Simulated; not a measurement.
# Preparing CaWO4 (I4_1/a) as a host crystal, part 3 of 3

Aim: the runs on the perfect crystal CaWO4 (I4_1/a) that a defect calculation needs first.

Plane-wave PAW DFT, PBEsol; single point of the host's primitive cell on a dense mesh (the session's first sound run).

So far: Starting point; Primitive cell on a dense mesh; Self-consistent run; Defect free supercell relaxed from its symmetric sites.

## (5) Defect free supercell relaxed from displaced atoms

This step: plane-wave PAW DFT, PBEsol; relaxation of the defect-free supercell from random displacements, a test of the host's stability.

Contents of pristine.rattled/input.yaml:

```yaml
crystal:
  lattice:
    - [-5.223041284, 5.223041284, 11.2548005346]
    - [5.223041284, -5.223041284, 11.2548005346]
    - [7.834561926, 7.834561926, -16.882200802]
  atoms:
    - { symbol: Ca, position: [0.125, 0.375, 0.1666666667] }
    - { symbol: Ca, position: [0.25, 0.25, 0.0] }
    - { symbol: W, position: [0.375, 0.125, 0.1666666667] }
    - { symbol: W, position: [0.0, 0.0, 0.0] }
    - { symbol: O, position: [0.0773572796, 0.3786522464, 0.0286547324] }
    - { symbol: O, position: [0.3356701478, 0.034375181, 0.3046786009] }
    - { symbol: O, position: [0.2976427204, 0.2463477536, 0.1380119343] }
    - { symbol: O, position: [0.0393298522, 0.090624819, 0.1953213991] }
    - { symbol: O, position: [0.2536522464, 0.4606701478, 0.0341966445] }
    - { symbol: O, position: [0.4093751809, 0.2023572796, 0.2991366888] }
    - { symbol: O, position: [0.1213477536, 0.1643298522, 0.1324700221] }
    - { symbol: O, position: [0.465624819, 0.4226427204, 0.2008633112] }
    - { symbol: Ca, position: [0.125, 0.375, 0.5] }
    - { symbol: Ca, position: [0.25, 0.25, 0.3333333333] }
    - { symbol: W, position: [0.375, 0.125, 0.5] }
    - { symbol: W, position: [0.0, 0.0, 0.3333333333] }
    - { symbol: O, position: [0.0773572796, 0.3786522464, 0.3619880657] }
    - { symbol: O, position: [0.3356701478, 0.034375181, 0.6380119343] }
    - { symbol: O, position: [0.2976427204, 0.2463477536, 0.4713452676] }
    - { symbol: O, position: [0.0393298522, 0.090624819, 0.5286547324] }
    - { symbol: O, position: [0.2536522464, 0.4606701478, 0.3675299779] }
    - { symbol: O, position: [0.4093751809, 0.2023572796, 0.6324700221] }
    - { symbol: O, position: [0.1213477536, 0.1643298522, 0.4658033555] }
    - { symbol: O, position: [0.465624819, 0.4226427204, 0.5341966445] }
    - { symbol: Ca, position: [0.125, 0.375, 0.8333333333] }
    - { symbol: Ca, position: [0.25, 0.25, 0.6666666667] }
    - { symbol: W, position: [0.375, 0.125, 0.8333333333] }
    - { symbol: W, position: [0.0, 0.0, 0.6666666667] }
    - { symbol: O, position: [0.0773572796, 0.3786522464, 0.6953213991] }
    - { symbol: O, position: [0.3356701478, 0.034375181, 0.9713452676] }
[... 108 atom lines left out ...]
    - { symbol: O, position: [0.7976427205, 0.7463477537, 0.8046786009] }
    - { symbol: O, position: [0.5393298522, 0.590624819, 0.8619880657] }
    - { symbol: O, position: [0.7536522463, 0.9606701478, 0.7008633112] }
    - { symbol: O, position: [0.909375181, 0.7023572795, 0.9658033555] }
    - { symbol: O, position: [0.6213477537, 0.6643298522, 0.7991366888] }
    - { symbol: O, position: [0.965624819, 0.9226427204, 0.8675299779] }
basis:
  ecutwfc: 420
  xc_grid: 2
hamiltonian:
  xc: pbesol
kpoints:
  mp_grid: { grid: [1, 1, 1] }
scf:
  occupations: { method: fermi_dirac, width: 0.01 }
  max_iter: 80
output:
  forces: true
relax:
  f_tol: 0.01
  max_steps: 120
  random_displacement: { amplitude: 0.08, seed: 57 }
checkpoint:
  write: "../pristine.rattled.run"
  compress: false
  write_wavefunctions: false
  write_every: 100000
```

On the command line:

```bash
dft run input.yaml --threads 4 --pin off --max-ram 15073MiB --backend cpu --events-out ev --progress --plain --runs-dir out
```

Numbers of over 12 decimals in the logs are rounded to 6 here.

The log of the run:

```text
[...]
Crystal: 144 atoms, lattice volume = 1842.197 Å³
Basis set: ecut = 420 eV, 36007 PW (Γ), exchange–correlation on 180×180×270 points (8 copies of the dense FFT grid, shifted against one another)
Bands: 720, of which v1, the nominal top of the filled ones, is band 576 counted from 1 (575 counted from 0)
Symmetry: 1 space group operations
k-points: 1
[...]
SCF iter   1: F=—  HF=-343182.964281 eV  |F-HF|=—  |Δ(HF+E_count)|=         —  Δρ=1.64e-2  dr2=4.37e0  ethr=1.77e-3  ⟨swp⟩=6.0  Hψ=3054  notcnv=0  defer=46
[...]
SCF iter   9: F=-343181.980888 eV  HF=-343181.980889 eV  |F-HF|=1.39e-6  |Δ(HF+E_count)|=   2.96e-6  Δρ=1.11e-5  dr2=2.28e-6  ethr=2.17e-10  ⟨swp⟩=4.0  Hψ=2070  notcnv=0
SCF 1 converged in 9 iterations: F = -343181.980888 eV  dr2 = 2.28e-6
[...]
relax step   1: F+E_penalty+E_count = -343181.98088755 eV  Δ(F+E_penalty+E_count) = +0.000e0 eV  max|allowed force component| = 8.960e0 eV/Å  Δτ_max = 0.0000 Å  (9 SCF iters, dr2 threshold 2.50e-6 eV, accepted)
[... the SCF cycles and remarks between the steps are left out from here to the last step ...]
relax step   2: F+E_penalty+E_count = -343189.62608035 eV  Δ(F+E_penalty+E_count) = -7.645e0 eV  max|allowed force component| = 1.640e0 eV/Å  Δτ_max = 0.1948 Å  (8 SCF iters, dr2 threshold 1.00e-4 eV, accepted)
relax step   3: F+E_penalty+E_count = -343191.35691746 eV  Δ(F+E_penalty+E_count) = -1.731e0 eV  max|allowed force component| = 5.048e-2 eV/Å  Δτ_max = 0.1659 Å  (7 SCF iters, dr2 threshold 1.00e-4 eV, accepted)
relax step   4: F+E_penalty+E_count = -343191.35693327 eV  Δ(F+E_penalty+E_count) = -1.581e-5 eV  max|allowed force component| = 5.057e-2 eV/Å  Δτ_max = 0.0000 Å  (5 SCF iters, accepted)
relax step   5: F+E_penalty+E_count = -343191.36764076 eV  Δ(F+E_penalty+E_count) = -1.071e-2 eV  max|allowed force component| = 8.059e-3 eV/Å  Δτ_max = 0.0214 Å  (9 SCF iters, dr2 threshold 1.60e-7 eV, accepted)
[...]
SCF iter   2: F=-343191.367641 eV  HF=-343191.367641 eV  |F-HF|=2.91e-9  |Δ(HF+E_count)|=   1.89e-5  Δρ=4.47e-7  dr2=4.36e-9  ethr=1.00e-12  ⟨swp⟩=2.0  Hψ=1300  notcnv=0
SCF 6 converged in 2 iterations: F = -343191.367641 eV  dr2 = 4.36e-9
relax step   6: F+E_penalty+E_count = -343191.36764076 eV  Δ(F+E_penalty+E_count) = -2.270e-9 eV  max|allowed force component| = 8.061e-3 eV/Å  Δτ_max = 0.0000 Å  (2 SCF iters, accepted)
SCF converged after 2 iterations
Free energy (F): -343191.367641 eV
[...]
Internal energy: -343191.367641 eV  (E = F + TS)
E sigma→0 (E₀):  -343191.367641 eV
Fermi energy:    9.478013 eV
[...]
--- Forces (eV/Å), atoms counted from 1 ---
  atom   1  Ca     0.00005857     0.00070760    -0.00471427
  atom   2  Ca    -0.00069660    -0.00088150     0.00302442
  atom   3  W      0.00255743     0.00217790     0.00031636
  atom   4  W     -0.00043631    -0.00393178    -0.00117975
  atom   5  O      0.00181177     0.00086297    -0.00077915
  atom   6  O     -0.00141679    -0.00136396    -0.00027990
  atom   7  O     -0.00197141    -0.00443189    -0.00037864
  atom   8  O      0.00124008     0.00154714     0.00100431
  atom   9  O     -0.00200951    -0.00266121     0.00068175
  atom  10  O     -0.00136300    -0.00043615     0.00231073
  atom  11  O     -0.00203246     0.00193095    -0.00288146
  atom  12  O     -0.00212285    -0.00216328     0.00173578
  atom  13  Ca    -0.00061556     0.00001315    -0.00165665
  atom  14  Ca     0.00059622     0.00058724     0.00274918
  atom  15  W     -0.00067144     0.00235387     0.00126455
  atom  16  W     -0.00065083    -0.00180953     0.00128407
  atom  17  O      0.00140329     0.00235039    -0.00066468
  atom  18  O     -0.00134516    -0.00184067    -0.00223989
  atom  19  O     -0.00182167    -0.00181691    -0.00031292
  atom  20  O      0.00038696     0.00114974     0.00057956
  atom  21  O     -0.00053387    -0.00339091    -0.00114132
  atom  22  O      0.00238839     0.00135642     0.00025466
  atom  23  O     -0.00166179     0.00137204    -0.00218877
  atom  24  O      0.00093403     0.00021294     0.00121003
  atom  25  Ca    -0.00081241     0.00243153    -0.00119228
  atom  26  Ca    -0.00036415     0.00125339     0.00266850
  atom  27  W     -0.00019589     0.00417571    -0.00025069
  atom  28  W     -0.00138233    -0.00275113     0.00005872
  atom  29  O     -0.00036354     0.00236242    -0.00082665
  atom  30  O     -0.00214399    -0.00292149     0.00064502
  atom  31  O     -0.00053046    -0.00806110     0.00060570
  atom  32  O     -0.00063157     0.00108176    -0.00073113
  atom  33  O     -0.00130244    -0.00098981    -0.00047934
  atom  34  O     -0.00047546     0.00008575    -0.00098049
  atom  35  O     -0.00072490     0.00045536    -0.00208274
  atom  36  O      0.00056441    -0.00189500     0.00102526
  atom  37  Ca     0.00060055     0.00077439    -0.00225195
  atom  38  Ca     0.00040328    -0.00011261     0.00314704
  atom  39  W     -0.00044769     0.00481019     0.00018815
  atom  40  W      0.00192407    -0.00344912     0.00078361
[...]
atom 133  Ca     0.00082098    -0.00051800    -0.00423896
  atom 134  Ca    -0.00138902    -0.00054227     0.00274694
  atom 135  W     -0.00081859     0.00238826    -0.00030669
  atom 136  W     -0.00118584    -0.00550560     0.00145295
  atom 137  O      0.00119648     0.00306761     0.00047527
  atom 138  O     -0.00090829    -0.00083574    -0.00067565
  atom 139  O     -0.00234437    -0.00177529     0.00015808
  atom 140  O      0.00354848     0.00079985    -0.00147695
  atom 141  O     -0.00079621    -0.00392594    -0.00144111
  atom 142  O      0.00126855     0.00294357    -0.00106284
  atom 143  O      0.00218324     0.00463603     0.00166664
  atom 144  O     -0.00224441    -0.00102659    -0.00075507
  max |Σ_I F_I| component: 4.77e-6 eV/Å
--- Relaxed structure (6 steps of the walk, 6 accepted, 0 SCFs on fresh bases) ---
  F+E_penalty+E_count = -343191.36764076 eV   max|allowed force component| = 8.061e-3 eV/Å
  atoms:
    - { symbol: Ca, position: [0.124854, 0.374993, 0.166427] }
    - { symbol: Ca, position: [0.249927, 0.249975, -0.000181] }
    - { symbol: W, position: [0.374915, 0.124945, 0.166490] }
    - { symbol: W, position: [-0.000109, 8.723546949464038e-5, -0.000285] }
    - { symbol: O, position: [0.077288, 0.378536, 0.028438] }
    - { symbol: O, position: [0.335480, 0.034320, 0.304403] }
    - { symbol: O, position: [0.297813, 0.246483, 0.138026] }
    - { symbol: O, position: [0.039075, 0.090576, 0.195017] }
    - { symbol: O, position: [0.253403, 0.460755, 0.034037] }
    - { symbol: O, position: [0.409263, 0.202126, 0.298914] }
    - { symbol: O, position: [0.121318, 0.164406, 0.132292] }
    - { symbol: O, position: [0.465513, 0.422488, 0.200653] }
    - { symbol: Ca, position: [0.124783, 0.374999, 0.499767] }
    - { symbol: Ca, position: [0.249778, 0.249964, 0.333046] }
    - { symbol: W, position: [0.374850, 0.124949, 0.499736] }
    - { symbol: W, position: [-0.000205, 1.1378584542781622e-5, 0.332981] }
    - { symbol: O, position: [0.077258, 0.378636, 0.361812] }
    - { symbol: O, position: [0.335459, 0.034370, 0.637689] }
    - { symbol: O, position: [0.297630, 0.246439, 0.471225] }
    - { symbol: O, position: [0.039129, 0.090556, 0.528391] }
    - { symbol: O, position: [0.253502, 0.460791, 0.367363] }
    - { symbol: O, position: [0.409198, 0.202198, 0.632171] }
    - { symbol: O, position: [0.121205, 0.164330, 0.465573] }
    - { symbol: O, position: [0.465406, 0.422407, 0.533870] }
    - { symbol: Ca, position: [0.124775, 0.374981, 0.833094] }
    - { symbol: Ca, position: [0.249795, 0.249983, 0.666403] }
    - { symbol: W, position: [0.374901, 0.124969, 0.833150] }
    - { symbol: W, position: [-7.527916442401361e-5, 4.726104840896417e-5, 0.666395] }
    - { symbol: O, position: [0.077270, 0.378643, 0.695183] }
    - { symbol: O, position: [0.335584, 0.034339, 0.971168] }
    - { symbol: O, position: [0.297838, 0.246499, 0.804694] }
    - { symbol: O, position: [0.039239, 0.090621, 0.861780] }
    - { symbol: O, position: [0.253445, 0.460779, 0.700689] }
    - { symbol: O, position: [0.409328, 0.202233, 0.965630] }
    - { symbol: O, position: [0.121422, 0.164326, 0.798971] }
    - { symbol: O, position: [0.465515, 0.422465, 0.867296] }
    - { symbol: Ca, position: [0.124701, 0.874909, 0.166257] }
    - { symbol: Ca, position: [0.249742, 0.749901, -0.000375] }
    - { symbol: W, position: [0.374791, 0.625047, 0.166355] }
    - { symbol: W, position: [-0.000153, 0.499824, -0.000301] }
    - { symbol: O, position: [0.077028, 0.878654, 0.028262] }
    - { symbol: O, position: [0.335466, 0.534324, 0.304447] }
    - { symbol: O, position: [0.297317, 0.746365, 0.137638] }
    - { symbol: O, position: [0.039214, 0.590587, 0.195025] }
    - { symbol: O, position: [0.253367, 0.960740, 0.033964] }
    - { symbol: O, position: [0.409088, 0.702322, 0.298759] }
    - { symbol: O, position: [0.121033, 0.664251, 0.132082] }
    - { symbol: O, position: [0.465400, 0.922421, 0.200469] }
    - { symbol: Ca, position: [0.124726, 0.874871, 0.499590] }
    - { symbol: Ca, position: [0.249763, 0.749951, 0.332961] }
    - { symbol: W, position: [0.374849, 0.625101, 0.499707] }
    - { symbol: W, position: [-0.000148, 0.499899, 0.333061] }
    - { symbol: O, position: [0.076953, 0.878558, 0.361512] }
    - { symbol: O, position: [0.335448, 0.534314, 0.637762] }
    - { symbol: O, position: [0.297449, 0.746458, 0.471032] }
    - { symbol: O, position: [0.039112, 0.590635, 0.528398] }
    - { symbol: O, position: [0.253293, 0.960743, 0.367211] }
    - { symbol: O, position: [0.409117, 0.702320, 0.632086] }
    - { symbol: O, position: [0.121104, 0.664302, 0.465474] }
    - { symbol: O, position: [0.465374, 0.922648, 0.533787] }
    - { symbol: Ca, position: [0.124777, 0.874943, 0.832991] }
    - { symbol: Ca, position: [0.249760, 0.749951, 0.666305] }
    - { symbol: W, position: [0.374851, 0.625052, 0.833041] }
    - { symbol: W, position: [-0.000209, 0.499915, 0.666433] }
[...]
- { symbol: Ca, position: [0.624864, 0.374829, 0.166417] }
    - { symbol: Ca, position: [0.749838, 0.249829, -0.000281] }
    - { symbol: W, position: [0.874764, 0.124793, 0.166374] }
    - { symbol: W, position: [0.499790, -0.000190, -0.000386] }
[...]
- { symbol: Ca, position: [0.624814, 0.374780, 0.499725] }
    - { symbol: Ca, position: [0.749859, 0.249805, 0.333081] }
    - { symbol: W, position: [0.874802, 0.124723, 0.499713] }
    - { symbol: W, position: [0.499732, -0.000233, 0.332922] }
[...]
- { symbol: Ca, position: [0.624820, 0.374883, 0.833056] }
    - { symbol: Ca, position: [0.749865, 0.249825, 0.666374] }
    - { symbol: W, position: [0.874897, 0.124865, 0.833097] }
    - { symbol: W, position: [0.499715, -0.000118, 0.666228] }
[...]
- { symbol: Ca, position: [0.624835, 0.874729, 0.166297] }
    - { symbol: Ca, position: [0.749777, 0.749813, -0.000395] }
    - { symbol: W, position: [0.874820, 0.624849, 0.166277] }
    - { symbol: W, position: [0.499720, 0.499682, -0.000346] }
[...]
- { symbol: Ca, position: [0.624806, 0.874847, 0.499651] }
    - { symbol: Ca, position: [0.749780, 0.749801, 0.332954] }
    - { symbol: W, position: [0.874720, 0.624845, 0.499645] }
    - { symbol: W, position: [0.499765, 0.499679, 0.333019] }
[...]
- { symbol: O, position: [0.753426, 0.960379, 0.367123] }
    - { symbol: O, position: [0.909056, 0.702293, 0.632122] }
    - { symbol: O, position: [0.621092, 0.664002, 0.465348] }
    - { symbol: O, position: [0.965432, 0.922569, 0.533828] }
    - { symbol: Ca, position: [0.624806, 0.874842, 0.832957] }
    - { symbol: Ca, position: [0.749790, 0.749902, 0.666335] }
    - { symbol: W, position: [0.874657, 0.624892, 0.832906] }
    - { symbol: W, position: [0.499728, 0.499704, 0.666298] }
    - { symbol: O, position: [0.576908, 0.878421, 0.694776] }
    - { symbol: O, position: [0.835508, 0.534201, 0.971034] }
    - { symbol: O, position: [0.797274, 0.746211, 0.804211] }
    - { symbol: O, position: [0.539125, 0.590440, 0.861564] }
    - { symbol: O, position: [0.753455, 0.960581, 0.700530] }
    - { symbol: O, position: [0.909019, 0.702297, 0.965377] }
    - { symbol: O, position: [0.621062, 0.664019, 0.798625] }
    - { symbol: O, position: [0.965455, 0.922712, 0.867203] }
```

Wall time 3.3 min (4 threads of Arm Neoverse V1, shared host); peak memory 3.5 GiB.

Step by step:

```tsv
step	energy less that of the first step (eV)	largest force component (eV/Å)
1	0.0000	8.9597
2	-7.6452	1.6395
3	-9.3760	0.0505
4	-9.3760	0.0506
5	-9.3868	0.0081
6	-9.3868	0.0081
```

The relaxation ends 65 meV an atom lower than the displaced start, with a largest force component of 0.0081 eV/Å.

## (6) Results

* supercell relaxed in its symmetry less the displaced and relaxed one: 0.000 eV
* energy an atom at the zone centre alone less that on the dense mesh: 0.000 eV

In words: Step 5: The energy fell by 9.387 eV from the randomly displaced start; the atoms end within 0.005 Å of the sites as typed, once the mean shift is taken out. The displaced cell ends within 0.01 eV of the symmetric one relaxed in its symmetry, so no lower structure shows in this supercell. All at zero temperature.

[Logs are printed without paths, hosts, clocks, repeated set-up lines and the standing remarks that a program may print on its own settings, such as how far it seeks lower states.]

[Hosts, paths, dates, database ids (printed as entryN), source tags and the programs' standing remarks are cut or masked in the printed files.]

[Runs of the host that timed out are not shown.]

[For some hosts the program warned that the k-mesh of the response run may be too coarse for force constants and the static dielectric constant; such warnings are not always shown.]
